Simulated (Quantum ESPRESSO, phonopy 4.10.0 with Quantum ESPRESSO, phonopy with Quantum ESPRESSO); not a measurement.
# PmS: heat capacity C_V against temperature, fitted and tested on a withheld row

System: PmS, 1 Pm and 1 S in the cell, space group Fm-3m. Cell as run: a = 4.028, b = 4.028, c = 4.028 Å, angles 60.0, 60.0, 60.0°, 2 atoms.

Method: DFT PBE, scalar-relativistic, plane waves, PseudoDojo norm-conserving, 4f in core pseudopotentials (phonopy 4.10.0 with Quantum ESPRESSO 7.5). Settings shared by all rows: cutoff 44 Ry, 5×5×5 k-mesh, Marzari-Vanderbilt occupations, smearing width 0.02 Ry, 2×2×2 supercell, displacement 0.02 Å, n displaced cells 2. The files freeze the 4f shell of Pm into the core, so its moment is left out. These are harmonic frequencies at zero temperature: anharmonic shifts and linewidths and thermal expansion are left out. Spin-orbit coupling is left out, which can matter for the heavy elements here. The runs are without spin polarisation, although the cell has an odd electron count or an open d or f shell, so a magnetic state was not tested. The 4f electrons are frozen in the core as for a trivalent ion, so their moments and any magnetic order are left out.

Harmonic thermodynamic functions per atom, summed over the density of states scaled to three modes an atom; melting is ignored.

The table, with one value held back:

```tsv
temperature (K)	heat capacity C_V (J/mol-atom/K)
0	0.00
50	8.59
100	15.52
200	21.53
300	23.30
400	23.99
500	?
600	24.51
700	24.62
800	24.70
900	24.75
1000	24.79
```

Q: Fit the rows given and predict the heat capacity C_V at temperature = 500 K.

**Law.** At high temperature the harmonic heat capacity approaches 3R as C_V = 3R (1 − Θ²/20T² + b/T⁴), a parabola in 1/T², with Θ the second-moment Debye temperature. Only rows above 0.85 × 3R are used. In symbols, C_V = c0 + c1 w + c2 w², w = 10⁴/T², with heat capacity C_V in J/mol-atom/K.

**Fit.** Least squares on 8 rows gives c0 = 24.9422, c1 = -15.7257 and c2 = 8.3126.

```tsv
temperature (K)	w	computed	fit	computed − fit
200	0.25	21.53	21.530	0.000
300	0.11111	23.30	23.298	0.002
400	0.0625	23.99	23.992	-0.002
600	0.027778	24.51	24.512	-0.002
700	0.020408	24.62	24.625	-0.005
800	0.015625	24.70	24.699	0.001
900	0.012346	24.75	24.749	0.001
1000	0.01	24.79	24.786	0.004
```

The intercept, 24.94, stands against 3R = 24.94 J/(mol K). From the linear term, Θ = √(−20 × 10⁴ c1 / c0) = 355 K.

**Prediction.** At temperature = 500 K, w = 0.04, so the law predicts 24.326 J/mol-atom/K. The computed value is 24.32 J/mol-atom/K, within one unit of its last digit of the prediction. The row lies between fitted rows, so this is an interpolation. The miss is of the size of the rounding of the printed values.

[Host names and launcher messages were left out of these logs when they were recorded.]

[Logs are printed without paths, hosts, clocks, repeated set-up lines and the standing remarks that a program may print on its own settings, such as how far it seeks lower states.]

[Hosts, paths, dates, database ids (printed as entryN), source tags and the programs' standing remarks are cut or masked in the printed files.]
